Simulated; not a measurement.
Planning a run of the program on ReS2 (layers cut from the bulk crystal). The input:

```yaml
crystal:
  lattice:
    - [6.357665358, -0.0033767566, 0.0]
    - [3.1190911668, 5.6574047747, 0.0]
    - [0.0, 0.0, 30.2]
  atoms:
    - { symbol: S, position: [0.3582683423, 0.7692635597, 0.4419683551] }
    - { symbol: S, position: [0.8957908131, 0.7245980455, 0.4478436951] }
    - { symbol: S, position: [0.8586218764, 0.263152861, 0.4549781109] }
    - { symbol: S, position: [0.395811389, 0.2329638561, 0.4604979268] }
    - { symbol: Re, position: [0.6518401096, 0.6405335474, 0.4982297783] }
    - { symbol: Re, position: [0.2240202838, 0.6145324422, 0.4995560248] }
    - { symbol: Re, position: [0.2011098174, 0.042763961, 0.5004439227] }
    - { symbol: Re, position: [0.7732895946, 0.0167629048, 0.5017704558] }
    - { symbol: S, position: [0.0293191229, 0.4243345861, 0.5395020861] }
    - { symbol: S, position: [0.5665070909, 0.3941453228, 0.5450222655] }
    - { symbol: S, position: [0.5293389274, 0.9327025765, 0.552156292] }
    - { symbol: S, position: [0.0668624227, 0.8880363369, 0.5580316449] }
  periodic: [true, true, false]
kpoints:
  mp_grid: { grid: [3, 3, 1] }
  band_path:
    path:
      - [0.0, 0.0, 0.0]
      - [0.5, 0.0, 0.0]
      - [0.6666666667, 0.3333333333, 0.0]
      - [0.1333333333, 0.0666666667, 0.0]
    npoints: 1
hamiltonian:
  xc: pbe0
  pseudopotentials: { kind: paw, paw: { folder: soft_1 } }
scf:
  occupations: { method: fixed }
  n_extra_bands: 8
output:
  eigenvalues: true
```

```sh
dft run input.yaml --threads 3 --pin off --max-ram 92160MiB --backend cuda --events-out ev --progress --plain --runs-dir out --devices 1 --max-vram 13GiB
```

Question: Estimate wall time and host memory on 1 × NVIDIA H100 80GB HBM3 (shared by 6 runs) with 3 threads of AMD EPYC 7R13 (Zen 3), shared host.

It took 58 s; on shared hardware allow 29 s to 1.9 min. Peak host memory was 2.4 GiB. The sizes that set the cost: 21233 plane waves a state, 5 irreducible k points and 21 SCF cycles.

Exact exchange couples every pair of k points and filled bands, so it costs far more than a semilocal run.

[Paths, hosts, dates, memory and timing lines, banners, echoed tables and standing remarks are left out of the program output.]

[Logs are printed without paths, hosts, clocks, repeated set-up lines and the standing remarks that a program may print on its own settings, such as how far it seeks lower states.]

[Runs of the session that timed out or met a known fault of the program may be left out.]

[Cells called generated may have been cut or substituted from an entry of the Crystallography Open Database or the Materials Project.]

[Hosts, paths, dates, database ids (printed as entryN), source tags and the programs' standing remarks are cut or masked in the printed files.]
